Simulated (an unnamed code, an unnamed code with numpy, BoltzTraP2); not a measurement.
# MnCl2 (Scacchite): Seebeck coefficient, 600 K against p-type doping, fitted and tested on a withheld row

The database entry behind the starting cell has ideal inner coordinates that were not refined, so it need not match the best structure at ambient conditions.

System: MnCl2 (Scacchite), 1 Mn and 2 Cl in the cell, space group R-3m. Cell as run: a = 6.595, b = 6.595, c = 6.595 Å, angles 32.0, 32.0, 32.0°, 3 atoms. From the study “MnCl2 (Scacchite): band edges, effective masses and transport”.

Method: DFT PBEsol, scalar-relativistic, plane waves, PAW (unnamed code). Settings shared by all rows: cutoff 420 eV, Gaussian occupations. At 300 K and 1e18 cm⁻³ the holes give a Lorenz number of 2.19e-8 V²/K², against 1.86e-8 for one parabolic band: non-parabolic or further bands raise it, and so does an edge that the interpolation resolves poorly, so the value is rough. Semilocal functionals usually give gaps that are too small, and light masses that are too light along with them. If the crystal is layered, the relaxed spacing and all that follows from it lack the dispersion forces that bind the layers. With a net moment the two band edges can belong to opposite spins, so this gap need not be an optical one.

Boltzmann transport in rigid bands with a constant relaxation time, without phonon drag. Mean of the diagonal.

The table, with one value held back:

| p-type doping (cm⁻³) | Seebeck coefficient, 600 K (μV/K) |
| --- | --- |
| 1.000e17 | 1033.8 |
| 1.000e18 | 835.5 |
| 3.000e18 | 740.9 |
| 1.000e19 | 637.2 |
| 3.000e19 | 542.6 |
| 1.000e20 | 439.2 |
| 3.000e20 | ? |
| 1.000e21 | 244.5 |

Q: What Seebeck coefficient, 600 K should the row at p-type doping = 3.000e20 cm⁻³ hold? Fit a suitable law to the other rows.

**Law.** For a non-degenerate semiconductor the Seebeck coefficient moves by (k/e) ln 10 = 198 μV/K for each decade of carriers, a straight line in log10 n. Only rows with |S| over 200 μV/K (a picked bound, near the onset of degeneracy) and past any maximum of |S| are used. In symbols, S = c0 + c1 log10 n, with Seebeck coefficient, 600 K in μV/K.

**Fit.** Least squares on 7 rows: the means are 18.9934 for log10 n and 639.1 for the value; the sums about the means are Sxx = 10.5008 and Sxy = -2074.17. So c1 = Sxy/Sxx = -197.526 and c0 = 639.1 − c1 × 18.9934 = 4390.8.

```
p-type doping (cm⁻³)  log10 n  computed      fit  computed − fit
            1.000e17       17    1033.8  1032.86            0.94
            1.000e18       18     835.5   835.33            0.17
            3.000e18   18.477     740.9   741.11           -0.21
            1.000e19       19     637.2   637.81           -0.61
            3.000e19   19.477     542.6   543.59           -0.99
            1.000e20       20     439.2   440.28           -1.08
            1.000e21       21     244.5   242.75            1.75
```

The slope is -198 μV/K a decade, 100 % of the non-degenerate 198.

**Prediction.** At p-type doping = 3.000e20 cm⁻³, log10 n = 20.477, so the law predicts 346.06 μV/K. The computed value is 345.6 μV/K, 0.46 below the prediction (0.1 % of it). The row lies between fitted rows, so this is an interpolation. The miss is smaller than the rms residual of the fit, 0.96.

Measured cost of this study's runs, whether or not they are used above (unnamed code, PBEsol, spin-polarised, MnCl2, 3 atoms, cutoff 420 eV), all on 2 threads of Arm Neoverse V2, shared host:

| run | k-mesh | dense mesh | runs | wall time |
| --- | --- | --- | --- | --- |
| SCF | 6×6×6 | – | 1 | 4 s |
| cell relaxation | 6×6×6 | – | 1 | 13 s |
| cell relaxation | 9×9×9 | – | 2 | 16 to 46 s each |
| SCF, dense-mesh levels and bands, from a saved state | 9×9×9 | 18×18×18 | 1 | 28 s |
| SCF and states at listed k-points, from a saved state | 9×9×9 | – | 1 | 11 s |

[Launcher and loader lines and one remark on files are left out of these logs.]

[Logs are printed without paths, hosts, clocks, repeated set-up lines and the standing remarks that a program may print on its own settings, such as how far it seeks lower states.]

[Hosts, paths, dates, database ids (printed as entryN), source tags and the programs' standing remarks are cut or masked in the printed files.]
